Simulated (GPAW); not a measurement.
Consider VInO4 (Cmcm).

```xyz
12
Lattice="2.8825 -4.2710 0.0000 2.8825 4.2710 0.0000 0.0000 0.0000 6.5920" Properties=species:S:1:pos:R:3 pbc="T T T"
In    0.0000    0.0000    3.2960
In    0.0000    0.0000    0.0000
V     2.8825    1.1738    4.9440
V     2.8825   -1.1738    1.6480
O     1.3876   -0.1819    1.6480
O     4.3774    0.1819    4.9440
O     1.3876    0.1819    4.9440
O     4.3774   -0.1819    1.6480
O     2.8825   -2.1329    3.0099
O     2.8825    2.1329    6.3059
O     2.8825    2.1329    3.5821
O     2.8825   -2.1329    0.2861
```

Absorber: atom 5, with 1 V at 1.79 Å and 2 In at 2.16 Å (distorted trigonal planar, site symmetry m). Method: GPAW, LDA + U (V 4 eV), full core hole (charged cell), 12-atom cell with 5.2 Å between holes, 4×4×3 k points, dipole transitions, Gaussian full width 0.9 eV up to 4 eV, rising linearly to 3.5 eV at 25 eV.

Q: Where do the maxima of the O K edge fall?

Main maxima up to 24 eV above the zero (height): 1.2 eV (2.46), 3.7 eV (1.83), 7.4 eV (1.65) and 16.0 eV (0.72). A K edge sees empty p states; the first features are O p mixed into the empty d states of the V neighbours, and the broad ones above probably into the cations' higher empty bands. The total-energy difference plus the lowest empty eigenvalue puts the zero at 525.68 eV. The functional and the charged cell's background leave an error in such absolute values: in the free atom LDA prices this hole 4.1 eV below PBE (computed apart), and PBE is itself good to a few eV.

The O K spectrum (energy from the lowest empty level; intensity scaled to a mean of 1 over the first 20 eV; polarised curves are means over the symmetry-equivalent atoms):

```
E (eV)  isotropic  ε ∥ x  ε ∥ y  ε ∥ z
  -2.0       0.00   0.00   0.00   0.00
  -1.5       0.00   0.00   0.00   0.00
  -1.0       0.01   0.01   0.01   0.00
  -0.5       0.16   0.16   0.23   0.09
   0.0       0.94   0.73   1.30   0.77
   0.5       1.71   1.44   2.21   1.49
   1.0       2.27   3.23   1.85   1.73
   1.5       2.22   3.25   1.36   2.03
   2.0       1.11   1.17   0.69   1.45
   2.5       0.70   0.68   0.26   1.14
   3.0       0.79   0.84   0.21   1.32
   3.5       1.69   1.29   0.23   3.54
   4.0       1.45   0.73   0.11   3.51
   4.5       0.51   0.47   0.12   0.96
   5.0       0.39   0.48   0.31   0.36
   5.5       0.66   0.52   0.84   0.62
   6.0       1.10   0.83   1.47   1.01
   6.5       1.40   1.26   1.74   1.21
   7.0       1.59   1.52   1.67   1.58
   7.5       1.65   1.72   1.40   1.83
   8.0       1.58   2.05   1.15   1.55
   8.5       1.54   2.37   1.10   1.15
   9.0       1.55   2.39   1.31   0.97
   9.5       1.47   1.96   1.49   0.94
  10.0       1.20   1.34   1.39   0.87
  10.5       0.90   0.90   1.08   0.73
  11.0       0.75   0.82   0.86   0.57
  11.5       0.73   0.96   0.80   0.44
  12.0       0.74   1.08   0.79   0.34
  12.5       0.69   1.03   0.76   0.29
  13.0       0.60   0.83   0.72   0.25
  13.5       0.53   0.61   0.72   0.25
  14.0       0.51   0.47   0.77   0.29
  14.5       0.56   0.45   0.86   0.37
  15.0       0.63   0.49   0.92   0.48
  15.5       0.70   0.56   0.94   0.59
  16.0       0.72   0.62   0.89   0.65
  16.5       0.70   0.64   0.81   0.66
  17.0       0.67   0.64   0.74   0.62
  17.5       0.64   0.63   0.70   0.58
  18.0       0.62   0.61   0.69   0.56
  18.5       0.62   0.58   0.69   0.58
  19.0       0.61   0.55   0.67   0.61
  19.5       0.60   0.52   0.62   0.66
  20.0       0.60   0.50   0.58   0.72
  20.5       0.61   0.50   0.54   0.78
  21.0       0.63   0.52   0.53   0.84
  21.5       0.67   0.54   0.55   0.92
  22.0       0.72   0.57   0.58   1.00
  22.5       0.78   0.60   0.64   1.09
  23.0       0.84   0.64   0.70   1.18
  23.5       0.91   0.67   0.78   1.27
  24.0       0.97   0.70   0.86   1.35
  24.5       1.03   0.74   0.95   1.42
  25.0       1.09   0.78   1.03   1.47
  25.5       1.15   0.83   1.12   1.50
  26.0       1.20   0.89   1.20   1.51
  26.5       1.24   0.96   1.27   1.49
  27.0       1.27   1.04   1.33   1.44
  27.5       1.28   1.13   1.36   1.36
  28.0       1.28   1.22   1.36   1.25
  28.5       1.25   1.29   1.31   1.13
  29.0       1.19   1.34   1.23   1.01
  29.5       1.12   1.34   1.12   0.91
  30.0       1.05   1.31   1.00   0.83
  30.5       0.97   1.25   0.89   0.77
  31.0       0.91   1.18   0.81   0.74
  31.5       0.86   1.10   0.76   0.72
  32.0       0.83   1.05   0.74   0.70
```

The hole lies in one spin channel, while the script sums the empty states of both and takes the lower zero; where the two channels are split, this blurs and shifts the curve. The crystal has 2 inequivalent O sites and not all are shown here, while a measurement adds them all. The starting moments shrank to 0.00 μB or less, so this is hardly a magnetic state. The holes are only 5.2 Å apart, so the shape is probably not converged with cell size; no larger cell was run here. The mesh is coarse (0.33 Å⁻¹ between points), so small maxima may be mesh ripples. The structure is a published determination, not relaxed.

Wall times of the underlying runs (GPAW, LDA+U, spin-polarised, VInO4, 12 atoms, cutoff 500 eV), all on 4 MPI ranks of Arm Neoverse V2, shared host:

| run | k-mesh | spectrum's k-mesh | empty bands | core hole | wall time |
| --- | --- | --- | --- | --- | --- |
| SCF | 3×3×2 | – | – | – | 56 s |
| core-level spectrum | 3×3×3 | 4×4×3 | 109 | FCH | 3.7 min |

[Banner, clock and machine lines of the logs are left out without a mark of their own.]

[Logs are printed without paths, hosts, clocks, repeated set-up lines and the standing remarks that a program may print on its own settings, such as how far it seeks lower states.]

[Hosts, paths, dates, database ids (printed as entryN), source tags and the programs' standing remarks are cut or masked in the printed files.]

[Lists of maxima count a maximum above −3 eV only where it reaches 4 % of the highest in the window and stands out from its surroundings by 2 % of it (1.5 % where it reaches 55 %); shoulders and weaker maxima are passed over, and of the rest the first, up to two pre-edge ones and the few strongest are named.]
